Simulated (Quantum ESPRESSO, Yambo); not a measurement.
# TePb (Fm-3m): G0W0 on several meshes in Yambo, part 2 of 2

How does the mesh move the gap of TePb (Fm-3m)?

Quantum ESPRESSO 7.5 and Yambo 5.3.0; PBE and many-body steps on it, plane waves. Known limits of the many-body steps: not at the basis limit; model gap, bands may invert with spin-orbit coupling; no spin-orbit coupling; coarse k mesh.

So far. Step 4 (2×2×2): The gap on the mesh goes from 0.74 eV to 1.01 eV, a correction of +0.27 eV. Step 5 (Empty states on the mesh, 6×6×6 mesh, 94 bands): On this mesh the gap is 0.738 eV.

## 6. Conversion and set-up

This step: Yambo 5.3.0; conversion and set-up on PBE, plane waves, norm-conserving pseudopotentials.

Command:

```
(cd o/x.save; p2y > p2y.log; mv SAVE ../..); yambo > setup.log
```

Output:

```text
 Yambo, version 5.3.0

 [02] CORE Variables Setup
 =========================

  [02.01] Unit cells
  ==================

  Cell kind             :  FCC
  Atoms in the cell     :  Te  Pb
  number of Te atoms    :  1
  number of Pb atoms    :  1

  List of atomic masses
  Mass of Te    :  127.6000
  Mass of Pb    :  207.2000

  List of atomic coordinates    : [cc]
  Te1       :  6.105705  6.105705  6.105705  order 1
  Pb1       :  0.000000  0.000000  0.000000  order 2

  Alat factors          :  6.105705  6.105705  6.105705 [a.u.]
  Direct lattice volume :  455.2369 [a.u.]
[...]
Q [ 1]         [rlu]:  0.000000  0.000000  0.000000
 Q [ 2]         [rlu]: -0.43050E-17 -0.43050E-17  0.16667
 Q [ 3]         [rlu]: -0.86100E-17 -0.86100E-17  0.33333
[...]
Q [ 8]         [rlu]: -0.25308E-17  0.16667     -0.33333
 Q [ 9]         [rlu]:  0.86100E-17  0.16667     -0.16667
 Q [10]         [rlu]:  0.96509E-17  0.33333      0.33333
     [... 4 further rows ...]
 Q [15]         [rlu]:  0.166667  0.333333 -0.333333
 Q [16]         [rlu]:  0.166667 -0.500000 -0.333333

  [03.01] X indexes
  =================

   [03.01.01] Sigma indexes
   ========================

 [06] Game Over & Game summary
```

## 7. 6×6×6

This step: G0W0 on PBE, plane waves, norm-conserving pseudopotentials.

gw14.in

```
HF_and_locXC
gw0
dyson
ppa
em1d
rim_cut
RandQpts= 1000000
RandGvec= 1 RL
EXXRLvcs= 88 Ry
VXCRLvcs= 352 Ry
Chimod= "HARTREE"
% BndsRnXp
 1 | 94 |
%
NGsBlkXp= 11 Ry
% LongDrXp
 1 | 1 | 1 |
%
% GbndRnge
 1 | 94 |
%
DysSolver= "n"
ExtendOut
PPAPntXp= 27.21138 eV
% QPkrange
 4 | 4 | 22 | 25 |
 1 | 1 | 22 | 25 |
%
```

Command:

```
OMP_NUM_THREADS=1 mpirun -n 4 yambo -F gw14.in -J gw14 -C gw14 > gw14.log
```

Output:

```text
 Yambo, version 5.3.0

 [02] CORE Variables Setup
 =========================

  [... cell, symmetries and grids as in the set-up ...]

  [02.05] Energies & Occupations
  ==============================

  [X] === General ===
  [X] Electronic Temperature                        :  0.000000  0.000000 [eV K]
  [X] Bosonic    Temperature                        :  0.000000  0.000000 [eV K]
  [X] Finite Temperature mode                       : no
  [X] El. density                                   :  0.68189E+24 [cm-3]
  [X] Fermi Level                                   :  10.58492 [eV]

  [X] === Gaps and Widths ===
  [X] Conduction Band Min                           :  0.737770 [eV]
  [X] Valence Band Max                              :  0.000000 [eV]
  [X] Filled Bands                                  :  23
  [X] Empty Bands                                   :   24   94
  [X] Direct Gap                                    :  0.737770 [eV]
  [X] Direct Gap localized at k                     :   4
  [X] Indirect Gap                                  :  0.737770 [eV]
  [X] Indirect Gap between kpts                     :   4   4
  [X] Last valence band width                       :  2.797112 [eV]
  [X] 1st conduction band width                     :  3.341498 [eV]

 [03] Transferred momenta grid and indexing
 ==========================================

 IBZ Q-points                                      :  16
 BZ  Q-points                                      :  216

 K/Q-points units:
 rlu = crystal or reduced units; cc = cartesian coordinates; iku = interal k-units

 Q [ 1]         [rlu]:  0.000000  0.000000  0.000000
 Q [ 2]         [rlu]: -0.43050E-17 -0.43050E-17  0.16667
 Q [ 3]         [rlu]: -0.86100E-17 -0.86100E-17  0.33333
[...]
NLCC RL compoments                               :   50701
  PP Number of Atomic Species                      :  2
  NLCC RL compoments                               :   50701

 [xc] E_xc :  -36.34052 [Ha]
      E_xc :  -72.68104 [Ry]

  Local XC kind (lXC) : Perdew, Burke & Ernzerhof(X)+Perdew, Burke & Ernzerhof(C)
  Non-Local XC kind (nlXC) : Hartree-Fock

  Corrections @ K [1] :  [eV]
 <22|nlXC|22> = -14.33922  0.61730E-17 <22|lXC|22> = -12.32439  0.94412E-16
 <23|nlXC|23> = -14.33925 -0.34741E-17 <23|lXC|23> = -12.32438  0.37758E-15
 <24|nlXC|24> = -7.099180 -0.14703E-17 <24|lXC|24> = -11.61107  0.78989E-19
[...]
Corrections @ K [4] :  [eV]
[...]
<24|nlXC|24> = -7.332032  0.13635E-17 <24|lXC|24> = -10.33482 -0.70804E-16
 <25|nlXC|25> = -7.690714 -0.22545E-17 <25|lXC|25> = -10.66633 -0.94174E-16

 [08] Dyson equation: Newton solver
 ==================================

  [08.01] G0W0 (W PPA)
  ====================

  [  GW  ] Bands range     :    1   94
  [GW/PPA] G damping       :  0.100000 [eV]

  QP @ state[ 1 ] K range:  1  1
  QP @ state[ 1 ] b range:  22  25
  QP @ state[ 2 ] K range:   4   4
  QP @ state[ 2 ] b range:  22  25

   Sc/G bands                                       :    1   94
   Sc/G damping                                     :  0.100000 ev
   Sc bands terminator                              : no
   Sx RL components                                 :   6423

   QP @ state[ 1 ] K range                          :  1  1
   QP @ state[ 1 ] b range                          :  22  25
   QP @ state[ 2 ] K range                          :   4   4
   QP @ state[ 2 ] b range                          :  22  25
   GF energies kind                                 : Perdew, Burke & Ernzerhof(X)+Perdew, Burke & Ernzerhof(C)
   GF WF`s kind                                     : Perdew, Burke & Ernzerhof(X)+Perdew, Burke & Ernzerhof(C)
   Xs energies kind                                 : Perdew, Burke & Ernzerhof(X)+Perdew, Burke & Ernzerhof(C)
   Xs WF`s kind                                     : Perdew, Burke & Ernzerhof(X)+Perdew, Burke & Ernzerhof(C)

 [11] Game Over & Game summary
```

This step gave:

```
G0W0 gap on the points computed              : 0.8635 eV
starting gap on the mesh                     : 0.7378 eV
k of the valence top                         : 0, 0, -0.5
k of the conduction bottom                   : 0, 0, -0.5
least direct G0W0 gap on the computed points : 0.8635 eV
Z at the valence top                         : 0.7991
Z at the conduction bottom                   : 0.8082
```

Against G0W0 in Yambo (2×2×2 mesh, 94 bands, screening to 149.7 eV, Godby-Needs plasmon pole), the gap moves by −0.142 eV.

## 8. The runs together

```csv
run,mesh,bands,screening cutoff (eV),DFT gap (eV),gap on the mesh (eV),direct (eV)
2×2×2,2×2×2,94,149.7,0.738,1.005,1.005
6×6×6,6×6×6,94,149.7,0.738,0.864,0.864
```

## 9. Summary of results

```
2×2×2        : 1.005 eV
6×6×6        : 0.864 eV
known limits : not at the basis limit; model gap, bands may invert with spin-orbit coupling; no spin-orbit coupling; coarse k mesh
```

**Reading.** 6×6×6: −0.142 eV against 2×2×2. Bands and cutoff are finite, so the gap is not at the basis limit. The miss can reach some tenths of an eV and take either sign; the mesh is an error of its own. In the G0W0 runs levels were corrected at 2 k points alone, so a gap called «on the mesh» is the least over those, and an edge elsewhere would be missed. The 2×2×2 mesh is coarse for this cell, which bears on the long-range parts of exchange and screening. Where an edge is built on 6p states of lead, bismuth or thallium, scalar-relativistic gaps usually stand too wide, by a few tenths to over one eV. With atoms this heavy and so narrow a gap, spin-orbit coupling can invert the bands. These scalar-relativistic gaps are then model values, not to be set against experiment, and a spin-orbit change taken from DFT can't simply be added.

[Paths, hosts, dates, memory and timing lines, banners, echoed tables and standing remarks are left out of the program output.]

[Logs are printed without paths, hosts, clocks, repeated set-up lines and the standing remarks that a program may print on its own settings, such as how far it seeks lower states.]

[Runs of the session that timed out or met a known fault of the program may be left out.]

[Hosts, paths, dates, database ids (printed as entryN), source tags and the programs' standing remarks are cut or masked in the printed files.]
